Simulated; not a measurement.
# CuO (Tenorite): parallel and opposed starts, part 2 of 3

Aim: find out whether CuO (Tenorite) carries moments, and which collinear order costs least.

Plane-wave spin-polarised DFT; first run at PBEsol with U = 6 eV on Cu d; each input names its own settings.

So far, largest site moment (μB): step 2 (run 1 (ferro ++)) 0.601; step 3 (start 2: antiferro q=(1/2,1/2,1/2) +−+−) 0.551.

### 4. Run 3 (antiferro +−)

Level of this step: PBEsol with U = 6 eV on Cu d; plane-wave spin-polarised DFT, collinear, PAW, self-consistent single point; PAW set soft_1.

A self-consistent run from these starting moments shows which magnetic state they lead to.

To compare like with like, the orbital state of the lowest run so far is carried over.

Contents of input.yaml:

```yaml
crystal:
  lattice:
    - [2.34185, -1.7113, 0.0]
    - [2.34185, 1.7113, 0.0]
    - [-0.8500274268, 0.0, 5.0578693947]
  atoms:
    - { symbol: Cu, position: [0.0, 0.5, 0.0], spin: 1.0 }
    - { symbol: Cu, position: [0.5, 0.0, 0.5], spin: -1.0 }
    - { symbol: O, position: [0.5816, 0.4184, 0.25] }
    - { symbol: O, position: [0.4184, 0.5816, 0.75] }
magnetization:
  spin_polarized: true
kpoints:
  mp_grid: { grid: [10, 10, 6] }
hamiltonian:
  xc: pbesol
  hubbard:
    occupation_matrices:
      a0_more:
        matrix:
          - [0.9964, -0.0011, -0.0012, -0.0009, 0.0034]
          - [-0.0011, 0.9895, 0.0056, -0.0028, 0.0019]
          - [-0.0012, 0.0056, 0.9911, 0.0011, 0.0037]
          - [-0.0009, -0.0028, 0.0011, 0.9958, 0.0022]
          - [0.0034, 0.0019, 0.0037, 0.0022, 0.9878]
      a0_less:
        matrix:
          - [0.9962, 0.0022, -0.0038, 0.0001, 0.0045]
          - [0.0022, 0.6874, 0.219, -0.1017, -0.0375]
          - [-0.0038, 0.219, 0.8397, 0.0709, 0.0325]
          - [0.0001, -0.1017, 0.0709, 0.9631, -0.0106]
          - [0.0045, -0.0375, 0.0325, -0.0106, 0.9808]
      a1_more:
        matrix:
          - [0.9964, -0.0011, 0.0012, -0.0009, -0.0034]
          - [-0.0011, 0.9895, -0.0056, -0.0028, -0.0019]
          - [0.0012, -0.0056, 0.9911, -0.0011, 0.0037]
          - [-0.0009, -0.0028, -0.0011, 0.9958, -0.0022]
          - [-0.0034, -0.0019, 0.0037, -0.0022, 0.9878]
      a1_less:
        matrix:
          - [0.9962, 0.0022, 0.0038, 0.0001, -0.0045]
          - [0.0022, 0.6874, -0.219, -0.1017, 0.0375]
          - [0.0038, -0.219, 0.8397, -0.0709, 0.0325]
          - [0.0001, -0.1017, -0.0709, 0.9631, 0.0106]
          - [-0.0045, 0.0375, 0.0325, 0.0106, 0.9808]
    sites:
      - { site: 0, l: d, u_eff: 6.0, starting_ns: [{ spin: up, occupation_matrix: a0_more }, { spin: down, occupation_matrix: a0_less }] }
      - { site: 1, l: d, u_eff: 6.0, starting_ns: [{ spin: up, occupation_matrix: a1_less }, { spin: down, occupation_matrix: a1_more }] }
    projectors: ortho-atomic
  pseudopotentials: { kind: paw, paw: { folder: soft_1 }, xc_functional: pbe }
scf:
  occupations: { method: fermi_dirac, width: 0.05 }
  lower_state_search: "off"
checkpoint:
  write: ground.run
  compress: false
  write_wavefunctions: false
  write_every: 100000
```

Started as:

```sh
$ dft run input.yaml --threads 4 --pin off --max-ram 8192MiB --backend cpu --events-out ev --progress --plain --runs-dir out
```

Numbers of over 12 decimals in the logs are rounded to 6 here.

Output:

```text
[...]
Crystal: 4 atoms, lattice volume = 40.540 Å³
Basis set: ecut = 420 eV, 787 PW (Γ)
Bands: 32, of which v1, the nominal top of the filled ones, is band 25 counted from 1 (24 counted from 0)
Symmetry: 2 space group operations
[...]
k-points: 304 of 600
[...]
Starting moments: Σ|m| = 2 μB on 2 of 4 sites
[...]
Free energy (F): -14294.243277 eV
[...]
Internal energy: -14294.243005 eV  (E = F + TS)
E sigma→0 (E₀):  -14294.243141 eV
Entropy (-TS):   -0.000273 eV (-0.068 meV/atom)
Fermi energy:    11.387329 eV
[...]
--- Specified on-site occupations, and those of the state reported ---
  electrons in the specified blocks: 18.8556 specified, 18.8567 found
[...]
Occupation matrices written to <dir>
[key lines of the parts left out:]
SCF converged after 20 iterations
Magnetization: 0.0000 μB (25.0000 up, 25.0000 down)
```

It took 20 s on 4 threads of Arm Neoverse V1, shared host; peak memory 0.85 GiB; 77 s of CPU time.

Site moment by atom:

| atom | site moment (μB) |
| --- | --- |
| Cu1 | 0.533 |
| Cu2 | -0.533 |
| O3 | 0.000 |
| O4 | 0.000 |

The run ends antiferromagnetic, with moments up to 0.533 μB, 36.3 meV an atom below the first run in free energy.

### 5. Run 4 (antiferro q=(0,1/2,0) +−+−)

The shells start from the occupation matrices of the lowest run so far, in the hope that the orders share one orbital state.

The cell is doubled to 8 atoms to hold this order.

Contents of input.yaml:

```yaml
crystal:
  lattice:
    - [2.34185, -1.7113, 0.0]
    - [4.6837, 3.4226, 0.0]
    - [-0.8500274268, 0.0, 5.0578693947]
  atoms:
    - { symbol: Cu, position: [0.0, 0.25, 0.0], spin: 1.0 }
    - { symbol: Cu, position: [0.0, 0.75, 0.0], spin: -1.0 }
    - { symbol: Cu, position: [0.5, 0.0, 0.5], spin: 1.0 }
    - { symbol: Cu, position: [0.5, 0.5, 0.5], spin: -1.0 }
    - { symbol: O, position: [0.5816, 0.2092, 0.25] }
    - { symbol: O, position: [0.5816, 0.7092, 0.25] }
    - { symbol: O, position: [0.4184, 0.2908, 0.75] }
    - { symbol: O, position: [0.4184, 0.7908, 0.75] }
magnetization:
  spin_polarized: true
kpoints:
  mp_grid: { grid: [10, 5, 6] }
hamiltonian:
  xc: pbesol
  hubbard:
    occupation_matrices:
      a0_more:
        matrix:
          - [0.9956, -0.0005, -0.0015, -0.0009, 0.0035]
          - [-0.0005, 0.989, 0.006, -0.003, 0.0026]
          - [-0.0015, 0.006, 0.9898, 0.0011, 0.0037]
          - [-0.0009, -0.003, 0.0011, 0.9945, 0.0025]
          - [0.0035, 0.0026, 0.0037, 0.0025, 0.9871]
      a0_less:
        matrix:
          - [0.9966, 0.0015, -0.0031, -0.0002, 0.0042]
          - [0.0015, 0.6909, 0.2224, -0.0981, -0.0323]
          - [-0.0031, 0.2224, 0.834, 0.0701, 0.0293]
          - [-0.0002, -0.0981, 0.0701, 0.9664, -0.0085]
          - [0.0042, -0.0323, 0.0293, -0.0085, 0.9832]
      a1_more:
        matrix:
          - [0.9956, -0.0005, 0.0015, -0.0009, -0.0035]
          - [-0.0005, 0.989, -0.006, -0.003, -0.0026]
          - [0.0015, -0.006, 0.9898, -0.0011, 0.0037]
          - [-0.0009, -0.003, -0.0011, 0.9945, -0.0025]
          - [-0.0035, -0.0026, 0.0037, -0.0025, 0.9871]
      a1_less:
        matrix:
          - [0.9966, 0.0015, 0.0031, -0.0002, -0.0042]
          - [0.0015, 0.6909, -0.2224, -0.0981, 0.0323]
          - [0.0031, -0.2224, 0.834, -0.0701, 0.0293]
          - [-0.0002, -0.0981, -0.0701, 0.9664, 0.0085]
          - [-0.0042, 0.0323, 0.0293, 0.0085, 0.9832]
    sites:
      - { site: 0, l: d, u_eff: 6.0, starting_ns: [{ spin: up, occupation_matrix: a0_more }, { spin: down, occupation_matrix: a0_less }] }
      - { site: 1, l: d, u_eff: 6.0, starting_ns: [{ spin: up, occupation_matrix: a0_less }, { spin: down, occupation_matrix: a0_more }] }
      - { site: 2, l: d, u_eff: 6.0, starting_ns: [{ spin: up, occupation_matrix: a1_more }, { spin: down, occupation_matrix: a1_less }] }
      - { site: 3, l: d, u_eff: 6.0, starting_ns: [{ spin: up, occupation_matrix: a1_less }, { spin: down, occupation_matrix: a1_more }] }
    projectors: ortho-atomic
  pseudopotentials: { kind: paw, paw: { folder: soft_1 }, xc_functional: pbe }
scf:
  occupations: { method: fermi_dirac, width: 0.05 }
  lower_state_search: "off"
checkpoint:
  write: ground.run
  compress: false
  write_wavefunctions: false
  write_every: 100000
```

Output:

```text
[...]
Crystal: 8 atoms, lattice volume = 81.080 Å³
Basis set: ecut = 420 eV, 1581 PW (Γ)
Bands: 63, of which v1, the nominal top of the filled ones, is band 50 counted from 1 (49 counted from 0)
Symmetry: 1 space group operations
[...]
k-points: 152 of 300 (time reversal used)
[...]
Starting moments: Σ|m| = 4 μB on 4 of 8 sites
[...]
Free energy (F): -28588.383580 eV
[...]
Internal energy: -28588.383007 eV  (E = F + TS)
E sigma→0 (E₀):  -28588.383294 eV
Entropy (-TS):   -0.000574 eV (-0.072 meV/atom)
Fermi energy:    11.347590 eV
[...]
--- Specified on-site occupations, and those of the state reported ---
  electrons in the specified blocks: 37.7084 specified, 37.6939 found
[...]
Occupation matrices written to <dir>
[key lines of the parts left out:]
SCF converged after 17 iterations
Magnetization: 0.0000 μB (50.0000 up, 50.0000 down)
```

Run time: 40 s. Hardware: 4 threads; peak memory 1.2 GiB; 2.6 min of CPU time.

The run ends antiferromagnetic, with moments up to 0.562 μB, 23.5 meV an atom below the first run in free energy.

### 6. Run 5 (antiferro q=(1/2,1/2,0) +−+−)

The shells start from the occupation matrices of the lowest run so far, in the hope that the orders share one orbital state.

The cell is doubled to 8 atoms to hold this order.

This run holds the same structure in another cell (a 2.900 → 5.801 Å, b 5.801 → 4.684 Å, α 97.7 → 99.5°, γ 72.3 → 36.2°).

input.yaml: that of step 5 with these lines changed.

```diff
@@ -2,14 +2,14 @@
   lattice:
-    - [2.34185, -1.7113, 0.0]
-    - [4.6837, 3.4226, 0.0]
+    - [4.6837, -3.4226, 0.0]
+    - [4.6837, 0.0, 0.0]
     - [-0.8500274268, 0.0, 5.0578693947]
   atoms:
-    - { symbol: Cu, position: [0.0, 0.25, 0.0], spin: 1.0 }
-    - { symbol: Cu, position: [0.0, 0.75, 0.0], spin: -1.0 }
-    - { symbol: Cu, position: [0.5, 0.0, 0.5], spin: 1.0 }
-    - { symbol: Cu, position: [0.5, 0.5, 0.5], spin: -1.0 }
-    - { symbol: O, position: [0.5816, 0.2092, 0.25] }
-    - { symbol: O, position: [0.5816, 0.7092, 0.25] }
-    - { symbol: O, position: [0.4184, 0.2908, 0.75] }
-    - { symbol: O, position: [0.4184, 0.7908, 0.75] }
+    - { symbol: Cu, position: [0.75, 0.5, 0.0], spin: 1.0 }
+    - { symbol: Cu, position: [0.25, 0.5, 0.0], spin: -1.0 }
+    - { symbol: Cu, position: [0.25, 0.0, 0.5], spin: 1.0 }
+    - { symbol: Cu, position: [0.75, 0.0, 0.5], spin: -1.0 }
+    - { symbol: O, position: [0.0816, 0.4184, 0.25] }
+    - { symbol: O, position: [0.5816, 0.4184, 0.25] }
+    - { symbol: O, position: [0.9184, 0.5816, 0.75] }
+    - { symbol: O, position: [0.4184, 0.5816, 0.75] }
 magnetization:
@@ -17,3 +17,3 @@
 kpoints:
-  mp_grid: { grid: [10, 5, 6] }
+  mp_grid: { grid: [5, 10, 6] }
 hamiltonian:
```

Output:

```text
[...]
Crystal: 8 atoms, lattice volume = 81.080 Å³
Basis set: ecut = 420 eV, 1593 PW (Γ)
Bands: 63, of which v1, the nominal top of the filled ones, is band 50 counted from 1 (49 counted from 0)
Symmetry: 4 space group operations
[...]
k-points: 96 of 300
[...]
Starting moments: Σ|m| = 4 μB on 4 of 8 sites
[...]
Free energy (F): -28588.525458 eV
[...]
Internal energy: -28588.525289 eV  (E = F + TS)
E sigma→0 (E₀):  -28588.525374 eV
Entropy (-TS):   -0.000169 eV (-0.021 meV/atom)
Fermi energy:    11.438995 eV
[...]
--- Specified on-site occupations, and those of the state reported ---
  electrons in the specified blocks: 37.7084 specified, 37.7230 found
[...]
Occupation matrices written to <dir>
[key lines of the parts left out:]
SCF converged after 18 iterations
Magnetization: 0.0000 μB (50.0000 up, 50.0000 down)
```

It took 15 s on 4 threads; peak memory 0.95 GiB.

The run ends antiferromagnetic, with moments up to 0.540 μB, 41.2 meV an atom below the first run in free energy.

### 7. Run 6 (antiferro +−)

An open shell under U can end in several orbital states, so this order is run again from the occupation matrices of the lowest run so far.

Contents of input.yaml:

```yaml
crystal:
  lattice:
    - [2.34185, -1.7113, 0.0]
    - [2.34185, 1.7113, 0.0]
    - [-0.8500274268, 0.0, 5.0578693947]
  atoms:
    - { symbol: Cu, position: [0.0, 0.5, 0.0], spin: 1.0 }
    - { symbol: Cu, position: [0.5, 0.0, 0.5], spin: -1.0 }
    - { symbol: O, position: [0.5816, 0.4184, 0.25] }
    - { symbol: O, position: [0.4184, 0.5816, 0.75] }
magnetization:
  spin_polarized: true
kpoints:
  mp_grid: { grid: [10, 10, 6] }
hamiltonian:
  xc: pbesol
  hubbard:
    occupation_matrices:
      a0_more:
        matrix:
          - [0.9963, -0.0007, -0.0014, -0.0017, 0.0035]
          - [-0.0007, 0.9895, 0.0065, -0.0026, 0.0029]
          - [-0.0014, 0.0065, 0.9894, 0.0011, 0.0037]
          - [-0.0017, -0.0026, 0.0011, 0.9955, 0.0026]
          - [0.0035, 0.0029, 0.0037, 0.0026, 0.9875]
      a0_less:
        matrix:
          - [0.9958, 0.0031, -0.0044, 0.0013, 0.0046]
          - [0.0031, 0.6957, 0.2205, -0.0999, -0.0307]
          - [-0.0044, 0.2205, 0.834, 0.0719, 0.0281]
          - [0.0013, -0.0999, 0.0719, 0.9634, -0.0086]
          - [0.0046, -0.0307, 0.0281, -0.0086, 0.983]
      a1_more:
        matrix:
          - [0.9963, -0.0007, 0.0014, -0.0017, -0.0035]
          - [-0.0007, 0.9895, -0.0065, -0.0026, -0.0029]
          - [0.0014, -0.0065, 0.9894, -0.0011, 0.0037]
          - [-0.0017, -0.0026, -0.0011, 0.9955, -0.0026]
          - [-0.0035, -0.0029, 0.0037, -0.0026, 0.9875]
      a1_less:
        matrix:
          - [0.9958, 0.0031, 0.0044, 0.0013, -0.0046]
          - [0.0031, 0.6957, -0.2205, -0.0999, 0.0307]
          - [0.0044, -0.2205, 0.834, -0.0719, 0.0281]
          - [0.0013, -0.0999, -0.0719, 0.9634, 0.0086]
          - [-0.0046, 0.0307, 0.0281, 0.0086, 0.983]
    sites:
      - { site: 0, l: d, u_eff: 6.0, starting_ns: [{ spin: up, occupation_matrix: a0_more }, { spin: down, occupation_matrix: a0_less }] }
      - { site: 1, l: d, u_eff: 6.0, starting_ns: [{ spin: up, occupation_matrix: a1_less }, { spin: down, occupation_matrix: a1_more }] }
    projectors: ortho-atomic
  pseudopotentials: { kind: paw, paw: { folder: soft_1 }, xc_functional: pbe }
scf:
  occupations: { method: fermi_dirac, width: 0.05 }
  lower_state_search: "off"
checkpoint:
  write: ground.run
  compress: false
  write_wavefunctions: false
  write_every: 100000
```

Output:

```text
[...]
Crystal: 4 atoms, lattice volume = 40.540 Å³
Basis set: ecut = 420 eV, 787 PW (Γ)
Bands: 32, of which v1, the nominal top of the filled ones, is band 25 counted from 1 (24 counted from 0)
Symmetry: 2 space group operations
[...]
k-points: 304 of 600
[...]
Starting moments: Σ|m| = 2 μB on 2 of 4 sites
[...]
Free energy (F): -14294.243277 eV
[...]
Internal energy: -14294.243004 eV  (E = F + TS)
E sigma→0 (E₀):  -14294.243141 eV
Entropy (-TS):   -0.000273 eV (-0.068 meV/atom)
Fermi energy:    11.387289 eV
[...]
--- Specified on-site occupations, and those of the state reported ---
  electrons in the specified blocks: 18.8602 specified, 18.8567 found
[...]
Occupation matrices written to <dir>
[key lines of the parts left out:]
SCF converged after 21 iterations
Magnetization: 0.0000 μB (25.0000 up, 25.0000 down)
```

Run time: 21 s. Hardware: 4 threads; peak memory 0.85 GiB; 81 s of CPU time.

The run ends antiferromagnetic, with moments up to 0.533 μB, 36.3 meV an atom below the first run in free energy.

It ends on the same state as the earlier run of this order.

### 8. Run 7 (antiferro q=(1/2,1/2,1/2) +−+−)

The same order again, its shells started from the orbital state of the lowest run.

input.yaml: that of step 7 with these lines changed.

```diff
@@ -2,10 +2,14 @@
   lattice:
-    - [2.34185, -1.7113, 0.0]
-    - [2.34185, 1.7113, 0.0]
-    - [-0.8500274268, 0.0, 5.0578693947]
+    - [4.6837, -3.4226, 0.0]
+    - [4.6837, 0.0, 0.0]
+    - [1.4918225732, -1.7113, 5.0578693947]
   atoms:
-    - { symbol: Cu, position: [0.0, 0.5, 0.0], spin: 1.0 }
+    - { symbol: Cu, position: [0.75, 0.5, 0.0], spin: 1.0 }
+    - { symbol: Cu, position: [0.25, 0.5, 0.0], spin: -1.0 }
+    - { symbol: Cu, position: [0.0, 0.0, 0.5], spin: 1.0 }
     - { symbol: Cu, position: [0.5, 0.0, 0.5], spin: -1.0 }
-    - { symbol: O, position: [0.5816, 0.4184, 0.25] }
-    - { symbol: O, position: [0.4184, 0.5816, 0.75] }
+    - { symbol: O, position: [0.9566, 0.4184, 0.25] }
+    - { symbol: O, position: [0.4566, 0.4184, 0.25] }
+    - { symbol: O, position: [0.5434, 0.5816, 0.75] }
+    - { symbol: O, position: [0.0434, 0.5816, 0.75] }
 magnetization:
@@ -13,3 +17,3 @@
 kpoints:
-  mp_grid: { grid: [10, 10, 6] }
+  mp_grid: { grid: [10, 10, 10] }
 hamiltonian:
@@ -48,3 +52,5 @@
       - { site: 0, l: d, u_eff: 6.0, starting_ns: [{ spin: up, occupation_matrix: a0_more }, { spin: down, occupation_matrix: a0_less }] }
-      - { site: 1, l: d, u_eff: 6.0, starting_ns: [{ spin: up, occupation_matrix: a1_less }, { spin: down, occupation_matrix: a1_more }] }
+      - { site: 1, l: d, u_eff: 6.0, starting_ns: [{ spin: up, occupation_matrix: a0_less }, { spin: down, occupation_matrix: a0_more }] }
+      - { site: 2, l: d, u_eff: 6.0, starting_ns: [{ spin: up, occupation_matrix: a1_more }, { spin: down, occupation_matrix: a1_less }] }
+      - { site: 3, l: d, u_eff: 6.0, starting_ns: [{ spin: up, occupation_matrix: a1_less }, { spin: down, occupation_matrix: a1_more }] }
     projectors: ortho-atomic
```

Output:

```text
[...]
Crystal: 8 atoms, lattice volume = 81.080 Å³
Basis set: ecut = 420 eV, 1589 PW (Γ)
Bands: 63, of which v1, the nominal top of the filled ones, is band 50 counted from 1 (49 counted from 0)
Symmetry: 2 space group operations
[...]
k-points: 282 of 1000 (time reversal used)
[...]
Starting moments: Σ|m| = 4 μB on 4 of 8 sites
[...]
Free energy (F): -28588.417953 eV
[...]
Internal energy: -28588.417621 eV  (E = F + TS)
E sigma→0 (E₀):  -28588.417787 eV
Entropy (-TS):   -0.000333 eV (-0.042 meV/atom)
Fermi energy:    11.367499 eV
[...]
--- Specified on-site occupations, and those of the state reported ---
  electrons in the specified blocks: 37.7204 specified, 37.7112 found
[...]
Occupation matrices written to <dir>
[key lines of the parts left out:]
SCF converged after 20 iterations
Magnetization: 0.0000 μB (50.0000 up, 50.0000 down)
```

The job ended after 82 s (4 threads; peak memory 1.9 GiB; 5.4 min of CPU time).

The run ends antiferromagnetic, with moments up to 0.551 μB, 27.8 meV an atom below the first run in free energy.

It ends on the same state as the earlier run of this order.

### 9. Run 8 (antiferro q=(0,1/2,0) +−+−)

An open shell under U can end in several orbital states, so this order is run again from the occupation matrices of the lowest run so far.

input.yaml: that of step 8 with these lines changed.

```diff
@@ -2,14 +2,14 @@
   lattice:
-    - [4.6837, -3.4226, 0.0]
-    - [4.6837, 0.0, 0.0]
-    - [1.4918225732, -1.7113, 5.0578693947]
+    - [2.34185, -1.7113, 0.0]
+    - [4.6837, 3.4226, 0.0]
+    - [-0.8500274268, 0.0, 5.0578693947]
   atoms:
-    - { symbol: Cu, position: [0.75, 0.5, 0.0], spin: 1.0 }
-    - { symbol: Cu, position: [0.25, 0.5, 0.0], spin: -1.0 }
-    - { symbol: Cu, position: [0.0, 0.0, 0.5], spin: 1.0 }
-    - { symbol: Cu, position: [0.5, 0.0, 0.5], spin: -1.0 }
-    - { symbol: O, position: [0.9566, 0.4184, 0.25] }
-    - { symbol: O, position: [0.4566, 0.4184, 0.25] }
-    - { symbol: O, position: [0.5434, 0.5816, 0.75] }
-    - { symbol: O, position: [0.0434, 0.5816, 0.75] }
+    - { symbol: Cu, position: [0.0, 0.25, 0.0], spin: 1.0 }
+    - { symbol: Cu, position: [0.0, 0.75, 0.0], spin: -1.0 }
+    - { symbol: Cu, position: [0.5, 0.0, 0.5], spin: 1.0 }
+    - { symbol: Cu, position: [0.5, 0.5, 0.5], spin: -1.0 }
+    - { symbol: O, position: [0.5816, 0.2092, 0.25] }
+    - { symbol: O, position: [0.5816, 0.7092, 0.25] }
+    - { symbol: O, position: [0.4184, 0.2908, 0.75] }
+    - { symbol: O, position: [0.4184, 0.7908, 0.75] }
 magnetization:
@@ -17,3 +17,3 @@
 kpoints:
-  mp_grid: { grid: [10, 10, 10] }
+  mp_grid: { grid: [10, 5, 6] }
 hamiltonian:
```

Output:

```text
[...]
Crystal: 8 atoms, lattice volume = 81.080 Å³
Basis set: ecut = 420 eV, 1581 PW (Γ)
Bands: 63, of which v1, the nominal top of the filled ones, is band 50 counted from 1 (49 counted from 0)
Symmetry: 1 space group operations
[...]
k-points: 152 of 300 (time reversal used)
[...]
Starting moments: Σ|m| = 4 μB on 4 of 8 sites
[...]
Free energy (F): -28588.383580 eV
[...]
Internal energy: -28588.383007 eV  (E = F + TS)
E sigma→0 (E₀):  -28588.383294 eV
Entropy (-TS):   -0.000574 eV (-0.072 meV/atom)
Fermi energy:    11.347594 eV
[...]
--- Specified on-site occupations, and those of the state reported ---
  electrons in the specified blocks: 37.7204 specified, 37.6939 found
[...]
Occupation matrices written to <dir>
[key lines of the parts left out:]
SCF converged after 17 iterations
Magnetization: 0.0000 μB (50.0000 up, 50.0000 down)
```

The job ended after 38 s (4 threads; peak memory 1.2 GiB; 2.5 min of CPU time).

The run ends antiferromagnetic, with moments up to 0.562 μB, 23.5 meV an atom below the first run in free energy.

It ends on the same state as the earlier run of this order.

[end of part 2 of 3]

[Logs and program files are shortened in this print: banners, set-up blocks, solver, clock and traceback lines can be left out without a mark of their own.]

[Logs are printed without paths, hosts, clocks, repeated set-up lines and the standing remarks that a program may print on its own settings, such as how far it seeks lower states.]

[Hosts, paths, dates, database ids (printed as entryN), source tags and the programs' standing remarks are cut or masked in the printed files.]

[Where a cell is said to come from a database of computed structures, the database is the Materials Project.]
